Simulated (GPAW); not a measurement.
# TiSi2 (Zhiqinite): convergence and level of theory in optics

Settings are changed, step by step, from a base run on TiSi2 (Zhiqinite). The cell comes from an older database entry, whose edges can differ from later determinations, mostly by under a per cent.

Program: GPAW 26.7.0. Level of theory: DFT, PBE, plane-wave PAW (GPAW data sets), scalar-relativistic, RPA, optical limit. Results are calculated unless marked as measured.

The database entry behind the starting cell is an old determination (1939), so it need not match the best structure at ambient conditions.

## 1. Starting point

The structure is orthorhombic, space group Fddd (No. 70). The conventional cell has a = 4.773 Å, b = 8.236 Å, c = 8.523 Å, α = 90.00°, β = 90.00°, γ = 90.00°. Ti has 10 Si at 2.54 to 2.75 Å nearest. Nearest to Si lie 5 Ti at 2.54 to 2.75 Å and 5 Si at 2.54 to 2.75 Å. Farther neighbours are not listed.

As a file:

```
Ti Si
1.0
     0.00000    4.11800    4.26150
     2.38650    0.00000    4.26150
     2.38650    4.11800    0.00000
Ti Si
2 4
Direct
  0.50000 0.50000 0.50000
  0.75000 0.75000 0.75000
  0.83300 0.16700 0.83300
  0.16700 0.83300 0.16700
  0.41700 0.08300 0.41700
  0.08300 0.41700 0.08300
```

## 2. Ground state

First the ground state: is it a metal or has it a gap?

This step: DFT, PBE, plane-wave PAW (GPAW data sets), scalar-relativistic, ground state (GPAW 26.7.0).

File gs.py:

```python
from ase import Atoms
from ase.dft.bandgap import bandgap
from gpaw import GPAW, PW, FermiDirac

atoms = Atoms(['Ti', 'Ti', 'Si', 'Si', 'Si', 'Si'],
              cell=[[0.000000000000, 4.118000000000, 4.261500000000],
                    [2.386500000000, 0.000000000000, 4.261500000000],
                    [2.386500000000, 4.118000000000, 0.000000000000]],
              scaled_positions=[[0.500000000000, 0.500000000000, 0.500000000000],
                                [0.750000000000, 0.750000000000, 0.750000000000],
                                [0.833000000000, 0.167000000000, 0.833000000000],
                                [0.167000000000, 0.833000000000, 0.167000000000],
                                [0.417000000000, 0.083000000000, 0.417000000000],
                                [0.083000000000, 0.417000000000, 0.083000000000]],
              pbc=[True, True, True])
atoms.calc = GPAW(mode=PW(450), xc='PBE', kpts={'size': (6, 6, 6), 'gamma': True},
                  occupations=FermiDirac(0.05), maxiter=150, txt='gs.txt')
print('energy (eV)', atoms.get_potential_energy())
print('Fermi level (eV)', atoms.calc.get_fermi_level())
print('valence electrons', atoms.calc.get_number_of_electrons())
print('gap (eV)', bandgap(atoms.calc, output=None)[0])
print('direct gap (eV)', bandgap(atoms.calc, direct=True, output=None)[0])
atoms.calc.write('gs.gpw')
```

Command:

```sh
$ OMP_NUM_THREADS=1 python gs.py
```

Numbers of over 12 decimals in the logs are rounded to 6 here.

The log of the run:

```text
__  _  _
 | _ |_)|_||  |
 |__||  | ||/\| - 26.7.0

Versions:
  Python: 3.12.14
  ASE:    3.29.0
  Numpy:  2.5.5
  Scipy:  1.18.1
  Libxc:  7.0.0

Input parameters:
  mode=PW(ecut=450.000000),
  kpts=MonkhorstPack(size=(6, 6, 6), gamma=True),
  maxiter=150,
  occupations=Occupations(name='fermi-dirac', width=0.05, fixmagmom=False),
  xc=XC(name='PBE')

Diagonalizing LCAO Hamiltonian
Converting LCAO to pw mode

[...]
| band index |      eig [eV] | occ [0-2] |
|          0 |       -46.448 |     2.000 |
|        ... |               |           |
|         13 |         5.934 |     2.000 |
|         14 |         5.997 |     2.000 |
[...]
|         26 |        13.478 |     0.000 |
|         27 |        13.522 |     0.000 |

No gap
No difference between direct/indirect transitions

--- standard output ---
energy (eV) -38.184099
Fermi level (eV) 9.860552
valence electrons 40.0
gap (eV) 0.0
direct gap (eV) 0.0
[key lines of the parts left out:]
Converged in 12 steps
Free energy:     -38.191346
dipole moment: (-5.085643, -8.775478, -9.081277)  # |e|*Ang
```

Wall time 1.7 min (1 thread of Arm Neoverse V1, shared host); peak memory 0.23 GiB.

Numbers from this step:

- energy: -38.18 eV
- Fermi energy: 9.861 eV
- electrons: 40

There are states at the Fermi level within the smearing, so the occupations stay smeared and the carriers get a Drude term.

## 3. Bands for the response

At the fixed density, many empty bands are solved on the mesh of the response, since the spectrum sums over them.

This step: DFT, PBE, plane-wave PAW (GPAW data sets), scalar-relativistic, bands at fixed density (GPAW 26.7.0).

File nscf.py:

```python
from ase.dft.bandgap import bandgap
from gpaw import GPAW, FermiDirac

calc = GPAW('gs.gpw').fixed_density(kpts={'size': (10, 10, 10), 'gamma': True}, nbands=55, convergence={'bands': 49},
                                    occupations=FermiDirac(0.05), txt='nscf.txt')
print('gap (eV)', bandgap(calc, output=None)[0])
print('direct gap (eV)', bandgap(calc, direct=True, output=None)[0])
print('top band over the Fermi level (eV)', min(calc.get_eigenvalues(kpt=k)[48] for k in range(len(calc.get_ibz_k_points()))) - calc.get_fermi_level())
calc.write('full.gpw', mode='all')
```

Command:

```sh
$ OMP_NUM_THREADS=1 python nscf.py
```

The log of the run:

```text
Diagonalizing LCAO Hamiltonian
Converting LCAO to pw mode
convergence criteria:
- Maximum integral of absolute [eigenst]ate change: 4e-08 eV^2 / valence electron
maximum number of iterations: 150

SCF iterations
|iter     |      energy | eigst |  dens |
|iter:   1||             | +2.27 |       |
|iter:   2||             | +1.55 |       |
|iter:   3||             | +0.55 |       |
[...]
|iter:  11||             | -6.31 |       |
|iter:  12||             | -7.06 |       |
|iter:  13||             | -7.67c|       |
SCF steps: 13
  __  _  _
 | _ |_)|_||  |
 |__||  | ||/\| - 26.7.0

Versions:
  Python: 3.12.14
  ASE:    3.29.0
  Numpy:  2.5.5
  Scipy:  1.18.1
  Libxc:  7.0.0

Input parameters:
  mode=PW(ecut=450.000000),
  convergence={'bands': 49},
  gpts=array([30, 30, 30]),
  kpts=MonkhorstPack(size=(10, 10, 10), gamma=True),
  maxiter=150,
  nbands=55,
  occupations=Occupations(name='fermi-dirac', width=0.05, fixmagmom=False),
  parallel={},
  xc=XC(name='PBE')

--- standard output ---
gap (eV) 0.0
direct gap (eV) 0.0
top band over the Fermi level (eV) 15.498418
```

It took 12 min on 1 thread; peak memory 0.56 GiB.

## 4. Dielectric function, RPA

Local fields let the induced charge screen the field inside the cell, which as a rule lowers ε, most along directions where the density is uneven.

This step: DFT, PBE, plane-wave PAW (GPAW data sets), scalar-relativistic, RPA, optical limit (GPAW 26.7.0).

File df.py:

```python
from gpaw.response.df import DielectricFunction

df = DielectricFunction('full.gpw', frequencies={'type': 'nonlinear', 'domega0': 0.03, 'omega2': 8},
                        ecut=80,
                        eta=0.1,
                        nbands=49,
                        rate=0.05,
                        txt='df.txt')
for direction in ['x', 'y', 'z']:
    df.get_dielectric_function(xc='RPA', direction=direction, filename=f'df_{direction}.csv')
```

Command:

```sh
$ OMP_NUM_THREADS=1 python df.py
```

The log of the run:

```text
Using integrator: PointIntegrator
NonLinearFrequencyDescriptor(from 0.000 to 74.322 eV, 512 points)
Nonperiodic BCs:  [False False False]
Using integrator: PointIntegrator
NonLinearFrequencyDescriptor(from 0.000 to 74.322 eV, 512 points)
Nonperiodic BCs:  [False False False]
Using integrator: PointIntegrator

Calculating chi0 body with:
    Ground state adapter containing:
    Number of spins: 1
    Number of kpoints: 1000
    Number of irreducible kpoints: 171
    Number of completely occupied states: 17
    Number of partially occupied states: 22

[...]
Integral kind: spectral function wings

Calculating drude chi0 with:
    Number of frequency points:512
    Plasma frequency decay rate: 0.05 eV

    Ground state adapter containing:
    Number of spins: 1
    Number of kpoints: 1000
    Number of irreducible kpoints: 171
    Number of completely occupied states: 17
    Number of partially occupied states: 22

Symmetries of q_c:
    Direct symmetries (Uq -> q): 4
    Indirect symmetries (TUq -> q): 4
In total 8 allowed symmetries.

171 groups of equivalent kpoints. 82.900000% reduction.

Integral kind: intraband
Plasma frequency:
[[4.63+0.j 0.  -0.j 0.  -0.j]
 [0.  -0.j 5.01+0.j 0.  +0.j]
 [0.  -0.j 0.  +0.j 3.58+0.j]]
```

The job ended after 2.9 min (1 thread; peak memory 0.72 GiB).

The Im ε has structure finer than the step of the table below, so its rows give means over 0.5 eV, whole bins alone (the curve runs from 0.305 to 15.4 eV). Peaks (eV: height): E ∥ x 1.21: 22.7, 2.90: 20.6, 4.98: 21.2; E ∥ y 2.21: 22.2, 4.79: 20.7; E ∥ z 4.02: 24.4.

Sum at mesh points, not converged in k. The Im ε by photon energy; means over each step:

```
photon energy (eV)  E ∥ x  E ∥ y  E ∥ z
               1.0   17.6   28.2   25.3
               1.5   20.8   18.5   20.9
               2.0   17.6   20.4   18.4
               2.5   16.2   17.9   15.9
               3.0   19.9   16.1   18.7
               3.5   17.4   13.7   22.4
               4.0   18.8   14.9   22.2
               4.5   19.3   18.9   19.2
               5.0   20.8   19.6   18.8
               5.5   18.4   17.9   15.0
               6.0   14.2   14.5   12.6
               6.5   9.30   9.85   10.1
               7.0   6.49   6.34   6.53
               7.5   4.97   4.59   4.54
               8.0   3.49   3.57   3.31
               8.5   2.52   2.58   2.45
               9.0   2.16   2.08   1.96
               9.5   1.73   1.63   1.59
              10.0   1.25   1.29   1.28
              10.5  0.983   1.15   1.14
              11.0  0.829  0.963  0.946
              11.5  0.717  0.879  0.853
              12.0  0.580  0.680  0.684
              12.5  0.459  0.536  0.580
              13.0  0.417  0.493  0.496
              13.5  0.348  0.436  0.443
              14.0  0.302  0.396  0.372
              14.5  0.276  0.335  0.319
              15.0  0.258  0.288  0.278
```

## 5. Local-field cutoff, 20 eV

The size of the dielectric matrix is changed.

File df.py:

```python
from gpaw.response.df import DielectricFunction

df = DielectricFunction('full.gpw', frequencies={'type': 'nonlinear', 'domega0': 0.03, 'omega2': 8},
                        ecut=20,
                        eta=0.1,
                        nbands=49,
                        rate=0.05,
                        txt='df.txt')
for direction in ['z']:
    df.get_dielectric_function(xc='RPA', direction=direction, filename=f'df_{direction}.csv')
```

Command:

```sh
$ OMP_NUM_THREADS=1 python df.py
```

The log of the run:

```text
Using integrator: PointIntegrator
NonLinearFrequencyDescriptor(from 0.000 to 74.322 eV, 512 points)
Nonperiodic BCs:  [False False False]
Using integrator: PointIntegrator
NonLinearFrequencyDescriptor(from 0.000 to 74.322 eV, 512 points)
Nonperiodic BCs:  [False False False]
Using integrator: PointIntegrator

Calculating chi0 body with:
    Ground state adapter containing:
    Number of spins: 1
    Number of kpoints: 1000
    Number of irreducible kpoints: 171
    Number of completely occupied states: 17
    Number of partially occupied states: 22

[...]
Integral kind: spectral function wings

Calculating drude chi0 with:
    Number of frequency points:512
    Plasma frequency decay rate: 0.05 eV

    Ground state adapter containing:
    Number of spins: 1
    Number of kpoints: 1000
    Number of irreducible kpoints: 171
    Number of completely occupied states: 17
    Number of partially occupied states: 22

Symmetries of q_c:
    Direct symmetries (Uq -> q): 4
    Indirect symmetries (TUq -> q): 4
In total 8 allowed symmetries.

171 groups of equivalent kpoints. 82.900000% reduction.

Integral kind: intraband
Plasma frequency:
[[4.63+0.j 0.  -0.j 0.  -0.j]
 [0.  -0.j 5.01+0.j 0.  +0.j]
 [0.  -0.j 0.  +0.j 3.58+0.j]]
```

It took 2.7 min on 1 thread; peak memory 0.31 GiB.

The local-field cutoff is low, so local fields may not be converged.

The runs together. Im ε against photon energy; read off at these points:

```
photon energy (eV)  base run  local-field cutoff, 20 eV
               0.5      33.7                       33.8
               1.0      26.5                       26.8
               1.5      21.7                       22.2
               2.0      17.9                       18.3
               2.5      15.7                       16.1
               3.0      18.5                       19.4
               3.5      22.6                       23.8
               4.0      24.3                       25.7
               4.5      19.3                       20.6
               5.0      19.0                       19.6
               5.5      14.8                       14.7
               6.0      12.5                       12.2
               6.5      10.2                       9.86
               7.0      6.30                       5.95
               7.5      4.58                       4.35
               8.0      3.30                       3.13
               8.5      2.49                       2.39
               9.0      1.94                       1.88
               9.5      1.58                       1.52
              10.0      1.23                       1.19
              10.5      1.15                       1.10
              11.0     0.936                      0.904
              11.5     0.843                      0.812
              12.0     0.674                      0.637
              12.5     0.579                      0.549
              13.0     0.500                      0.472
              13.5     0.449                      0.423
              14.0     0.375                      0.355
              14.5     0.328                      0.317
              15.0     0.280                      0.274
```

## 6. ALDA kernel

The adiabatic LDA kernel adds short-range exchange and correlation to the response; in crystals it binds no excitons.

This step: DFT, PBE, plane-wave PAW (GPAW data sets), scalar-relativistic, linear-response TDDFT with the ALDA kernel, optical limit (GPAW 26.7.0).

File df.py:

```python
from gpaw.response.df import DielectricFunction

df = DielectricFunction('full.gpw', frequencies={'type': 'nonlinear', 'domega0': 0.03, 'omega2': 8},
                        ecut=80,
                        eta=0.1,
                        nbands=49,
                        rate=0.05,
                        txt='df.txt')
for direction in ['x']:
    df.get_dielectric_function(xc='ALDA', direction=direction, filename=f'df_{direction}.csv')
```

Command:

```sh
$ OMP_NUM_THREADS=1 python df.py
```

The log of the run:

```text
Using integrator: PointIntegrator
NonLinearFrequencyDescriptor(from 0.000 to 74.322 eV, 512 points)
Nonperiodic BCs:  [False False False]
Using integrator: PointIntegrator
NonLinearFrequencyDescriptor(from 0.000 to 74.322 eV, 512 points)
Nonperiodic BCs:  [False False False]
Using integrator: PointIntegrator

Calculating chi0 body with:
    Ground state adapter containing:
    Number of spins: 1
    Number of kpoints: 1000
    Number of irreducible kpoints: 171
    Number of completely occupied states: 17
    Number of partially occupied states: 22

[...]
Integral kind: spectral function wings

Calculating drude chi0 with:
    Number of frequency points:512
    Plasma frequency decay rate: 0.05 eV

    Ground state adapter containing:
    Number of spins: 1
    Number of kpoints: 1000
    Number of irreducible kpoints: 171
    Number of completely occupied states: 17
    Number of partially occupied states: 22

Symmetries of q_c:
    Direct symmetries (Uq -> q): 4
    Indirect symmetries (TUq -> q): 4
In total 8 allowed symmetries.

171 groups of equivalent kpoints. 82.900000% reduction.

Integral kind: intraband
Plasma frequency:
[[4.63+0.j 0.  -0.j 0.  -0.j]
 [0.  -0.j 5.01+0.j 0.  +0.j]
 [0.  -0.j 0.  +0.j 3.58+0.j]]
```

Elapsed: 3.1 min, on 1 thread; peak memory 1.4 GiB.

The runs together. The Im ε by photon energy; read off at these points:

```
photon energy (eV)  base run  ALDA kernel
              0.50      31.2         31.3
              1.00      15.7         15.8
              1.21      22.7         23.0
              1.50      20.9         21.2
              1.59      21.9         22.2
              2.00      17.0         17.2
              2.50      15.2         15.5
              2.90      20.6         21.1
              3.00      20.1         20.6
              3.50      17.2         17.8
              4.00      18.6         19.4
              4.50      19.1         20.0
              4.93      21.1         22.0
              5.00      21.1         21.9
              5.50      18.7         18.9
              6.00      14.1         14.0
              6.50      9.18         8.90
              7.00      6.64         6.54
              7.50      4.87         4.74
              8.00      3.39         3.26
              8.50      2.46         2.38
              9.00      2.14         2.08
              9.50      1.76         1.68
             10.00      1.25         1.20
             10.50     0.962        0.922
             11.00     0.822        0.788
             11.50     0.721        0.689
             12.00     0.572        0.538
             12.50     0.457        0.436
             13.00     0.430        0.406
             13.50     0.353        0.334
             14.00     0.302        0.286
             14.50     0.282        0.268
             15.00     0.262        0.250
```

The most distinct maxima of the Im ε (base run) lie at 1.21, 2.90 and 4.98 eV, the highest at 1.21 eV. 

## 7. Summary of results

In words: The carriers' damping of 0.05 eV is typed, not computed; it shapes the response at the lowest energies. The curves end at 15 eV, about where the summed bands run out. In this version of GPAW the matrix elements of the optical limit are incomplete, which can lower ε − 1 by up to a tenth where first-row anions or d states rule, and shift it by more in d metals. GPAW's carrier term has the form −ωp²/(ω + i·rate)², which damps like twice the rate and fails at low energy, so the curves leave the lowest energies out. In the base run the sum runs over mesh points 0.17 Å⁻¹ apart with no interpolation, so peaks are partly noise of the mesh, and the Drude plasma energy, a sum over the Fermi surface, isn't converged.

[Machine, clock and banner lines and Python warnings are left out of the logs.]

[Logs are printed without paths, hosts, clocks, repeated set-up lines and the standing remarks that a program may print on its own settings, such as how far it seeks lower states.]

[Hosts, paths, dates, database ids (printed as entryN), source tags and the programs' standing remarks are cut or masked in the printed files.]
